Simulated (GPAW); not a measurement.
# WC (Qusongite): plasmons and their dispersion

Wanted: the plasmon energy of WC (Qusongite) and how it moves with q.

Program: GPAW 26.7.0. Level of theory: DFT, LDA, plane-wave PAW (GPAW data sets), scalar-relativistic, RPA, finite momentum transfer. Results are calculated unless marked as measured.

### 1. Set-up

The structure is hexagonal, space group P-6m2 (No. 187). The conventional cell has a = 2.907 Å, b = 2.907 Å, c = 2.837 Å, α = 90.00°, β = 90.00°, γ = 120.00°. W has 6 C at 2.20 Å nearest. Nearest to C lie 6 W at 2.20 Å. Farther neighbours are not listed.

### 2. Ground state

The self-consistent density comes first; it also tells whether there is a gap, which decides the occupations and the need for a Drude term.

This step: DFT, LDA, plane-wave PAW (GPAW data sets), scalar-relativistic, ground state (GPAW 26.7.0).

Input file gs.py:

```python
from ase import Atoms
from ase.dft.bandgap import bandgap
from gpaw import GPAW, PW, FermiDirac

atoms = Atoms(['W', 'C'],
              cell=[[2.906500000000, 0.000000000000, 0.000000000000],
                    [-1.453250000000, 2.517102836100, 0.000000000000],
                    [0.000000000000, 0.000000000000, 2.836600000000]],
              scaled_positions=[[0.000000000000, 0.000000000000, 0.000000000000],
                                [0.666666666700, 0.333333333300, 0.500000000000]],
              pbc=[True, True, True])
atoms.calc = GPAW(mode=PW(500), xc='LDA', kpts={'size': (9, 9, 8), 'gamma': True},
                  occupations=FermiDirac(0.05), maxiter=150, txt='gs.txt')
print('energy (eV)', atoms.get_potential_energy())
print('Fermi level (eV)', atoms.calc.get_fermi_level())
print('valence electrons', atoms.calc.get_number_of_electrons())
print('gap (eV)', bandgap(atoms.calc, output=None)[0])
print('direct gap (eV)', bandgap(atoms.calc, direct=True, output=None)[0])
atoms.calc.write('gs.gpw')
```

Launch:

```bash
OMP_NUM_THREADS=1 python gs.py
```

Numbers of over 12 decimals in the logs are rounded to 6 here.

Output:

```text
__  _  _
 | _ |_)|_||  |
 |__||  | ||/\| - 26.7.0

Versions:
  Python: 3.12.14
  ASE:    3.29.0
  Numpy:  2.5.5
  Scipy:  1.18.1
  Libxc:  7.0.0

Input parameters:
  mode=PW(ecut=500.0),
  kpts=MonkhorstPack(size=(9, 9, 8), gamma=True),
  maxiter=150,
  occupations=Occupations(name='fermi-dirac', width=0.05, fixmagmom=False),
  xc=XC(name='LDA')

Diagonalizing LCAO Hamiltonian
Converting LCAO to pw mode

           C

[...]
| band index |      eig [eV] | occ [0-2] |
|          0 |       -59.938 |     2.000 |
|          1 |       -24.181 |     2.000 |
|          2 |       -24.066 |     2.000 |
[...]
|         13 |        20.325 |     0.000 |
|         14 |        28.214 |     0.000 |

No gap
No difference between direct/indirect transitions

--- standard output ---
energy (eV) -23.464549
Fermi level (eV) 13.804987
valence electrons 18.0
gap (eV) 0.0
direct gap (eV) 0.0
[key lines of the parts left out:]
Converged in 8 steps
Free energy:     -23.466194
dipole moment: (-4.693365, -9.834581, -10.602413)  # |e|*Ang
```

Run time: 6.9 s. Hardware: 1 thread of Arm Neoverse V2, shared host; peak memory 0.13 GiB.

Numbers from this step:

| Property | Result |
| --- | --- |
| energy | -23.46 eV |
| Fermi energy | 13.80 eV |
| electrons | 18 |

There are states at the Fermi level within the smearing, so the occupations stay smeared.

### 3. Bands for the response

At the fixed density, many empty bands are solved on the mesh of the response, since the spectrum sums over them.

This step: DFT, LDA, plane-wave PAW (GPAW data sets), scalar-relativistic, bands at fixed density (GPAW 26.7.0).

Input file nscf.py:

```python
from ase.dft.bandgap import bandgap
from gpaw import GPAW, FermiDirac

calc = GPAW('gs.gpw').fixed_density(kpts={'size': (15, 15, 12), 'gamma': True}, nbands=33, convergence={'bands': 27},
                                    occupations=FermiDirac(0.05), txt='nscf.txt')
print('gap (eV)', bandgap(calc, output=None)[0])
print('direct gap (eV)', bandgap(calc, direct=True, output=None)[0])
print('top band over the Fermi level (eV)', min(calc.get_eigenvalues(kpt=k)[26] for k in range(len(calc.get_ibz_k_points()))) - calc.get_fermi_level())
calc.write('full.gpw', mode='all')
```

Launch:

```bash
OMP_NUM_THREADS=1 python nscf.py
```

Output:

```text
Diagonalizing LCAO Hamiltonian
Converting LCAO to pw mode
convergence criteria:
- Maximum integral of absolute [eigenst]ate change: 4e-08 eV^2 / valence electron
maximum number of iterations: 150

SCF iterations
|iter     |      energy | eigst |  dens |
|iter:   1||             | +2.99 |       |
|iter:   2||             | +0.95 |       |
|iter:   3||             | -1.09 |       |
|iter:   4||             | -2.73 |       |
|iter:   5||             | -4.64 |       |
|iter:   6||             | -6.24 |       |
|iter:   7||             | -7.39 |       |
|iter:   8||             | -8.34c|       |
SCF steps: 8
  __  _  _
 | _ |_)|_||  |
 |__||  | ||/\| - 26.7.0

Versions:
  Python: 3.12.14
  ASE:    3.29.0
  Numpy:  2.5.5
  Scipy:  1.18.1
  Libxc:  7.0.0

Input parameters:
  mode=PW(ecut=500.0),
  convergence={'bands': 27},
  gpts=array([15, 15, 15]),
  kpts=MonkhorstPack(size=(15, 15, 12), gamma=True),
  maxiter=150,
  nbands=33,
  occupations=Occupations(name='fermi-dirac', width=0.05, fixmagmom=False),
  parallel={},
  xc=XC(name='LDA')

--- standard output ---
gap (eV) 0.0
direct gap (eV) 0.0
top band over the Fermi level (eV) 37.575445
```

Wall time 39 s (1 thread); peak memory 0.21 GiB.

### 4. Loss at finite momentum

At finite momentum transfer the loss function −Im 1/ε shows plasmons and single-particle transitions.

This step: DFT, LDA, plane-wave PAW (GPAW data sets), scalar-relativistic, RPA, finite momentum transfer (GPAW 26.7.0).

Input file eels.py:

```python
import numpy as np
from gpaw.response.df import DielectricFunction

df = DielectricFunction('full.gpw', frequencies={'type': 'nonlinear', 'domega0': 0.03, 'omega2': 8},
                        ecut=50,
                        eta=0.15,
                        nbands=27,
                        txt='df.txt')
for i, q_c in enumerate([[0.0666666667, 0.0000000000, 0.0000000000], [0.1333333333, 0.0000000000, 0.0000000000], [0.2000000000, 0.0000000000, 0.0000000000], [0.2666666667, 0.0000000000, 0.0000000000], [0.3333333333, 0.0000000000, 0.0000000000], [0.4000000000, 0.0000000000, 0.0000000000]]):
    df.get_eels_spectrum(xc='RPA', q_c=np.array(q_c), filename=f'eels_{i}.csv')
```

Launch:

```bash
OMP_NUM_THREADS=1 python eels.py
```

Output:

```text
Using integrator: PointIntegrator
NonLinearFrequencyDescriptor(from 0.000 to 117.639 eV, 554 points)
Nonperiodic BCs:  [False False False]
Using integrator: PointIntegrator
NonLinearFrequencyDescriptor(from 0.000 to 117.639 eV, 554 points)
Nonperiodic BCs:  [False False False]
Using integrator: PointIntegrator

Calculating chi0 body with:
    Ground state adapter containing:
    Number of spins: 1
    Number of kpoints: 2700
    Number of irreducible kpoints: 189
    Number of completely occupied states: 8
    Number of partially occupied states: 10

    Linear response parametrization:
    q_c: [0.0666666667, 0.0, 0.0]
    Number of frequency points: 554
    Planewave cutoff: 50.0
    Number of bands: 27
    Number of planewaves: 21
    Broadening (eta): 0.15

Integrating chi0 body.

Symmetries of q_c:
    Direct symmetries (Uq -> q): 4
    Indirect symmetries (TUq -> q): 0
In total 4 allowed symmetries.

840 groups of equivalent kpoints. 68.888889% reduction.

Integral kind: spectral function
```

Wall time 59 s (1 thread); peak memory 0.23 GiB.

Numbers from this step:

* centre of weight of the strongest loss peak in the window: 28.83 eV

The loss function −Im 1/ε(q,E) has structure finer than the step of the table below, so its rows give means over 2 eV, whole bins alone (the curve runs from 0 to 36 eV). Peaks (eV: height): q = 0.17 Å⁻¹ 29.5: 3.15; q = 0.33 Å⁻¹ 29.9: 2.81; q = 0.50 Å⁻¹ 30.1: 2.53; q = 0.67 Å⁻¹ 26.1: 1.74, 30.3: 2.30; q = 0.83 Å⁻¹ 26.3: 1.54, 31.3: 2.13.

The momentum lies along (0.87, 0.50, 0.00); sum at mesh points, not converged in k. The loss function −Im 1/ε(q,E) by energy loss; means over each step:

```csv
energy loss (eV),q = 0.17 Å⁻¹,q = 0.33 Å⁻¹,q = 0.50 Å⁻¹,q = 0.67 Å⁻¹,q = 0.83 Å⁻¹,q = 1.00 Å⁻¹
2,0.0273,0.0258,0.0215,0.0176,0.0147,0.0123
4,0.0472,0.0474,0.0462,0.0439,0.0410,0.0382
6,0.0813,0.0797,0.0792,0.0773,0.0741,0.0713
8,0.0820,0.0880,0.0952,0.102,0.107,0.108
10,0.126,0.131,0.138,0.145,0.156,0.169
12,0.151,0.164,0.185,0.213,0.234,0.239
14,0.331,0.339,0.347,0.344,0.338,0.332
16,0.349,0.354,0.365,0.378,0.390,0.383
18,0.378,0.404,0.423,0.416,0.402,0.379
20,0.619,0.591,0.547,0.489,0.441,0.410
22,0.891,0.809,0.722,0.657,0.610,0.563
24,1.38,1.30,1.19,1.10,0.998,0.901
26,1.89,1.83,1.71,1.58,1.41,1.21
28,2.22,2.09,1.83,1.52,1.24,1.03
30,2.67,2.59,2.40,2.13,1.79,1.49
32,1.37,1.48,1.62,1.74,1.76,1.63
34,0.613,0.652,0.724,0.835,0.970,1.08
```

### 5. What came out

```yaml
centre_of_weight_of_the_strongest_loss_peak_in_the_window: 28.8 eV
```

In words: At q = 0.17 Å⁻¹ the loss function has distinct maxima near 26.3 eV and 29.5 eV. Loss at finite momentum: the centre of weight of the main loss peak, taken over the points above half height, moves from 28.8 eV at q = 0.17 Å⁻¹ to 30.3 eV at 1.00 Å⁻¹. Heights and fine structure depend on the k-mesh and the broadening typed. Spin-orbit coupling is left out although heavy atoms are present. The window ends at 36 eV, and stronger loss can lie above it. 

[Machine, clock and banner lines and Python warnings are left out of the logs.]

[Logs are printed without paths, hosts, clocks, repeated set-up lines and the standing remarks that a program may print on its own settings, such as how far it seeks lower states.]

[Hosts, paths, dates, database ids (printed as entryN), source tags and the programs' standing remarks are cut or masked in the printed files.]
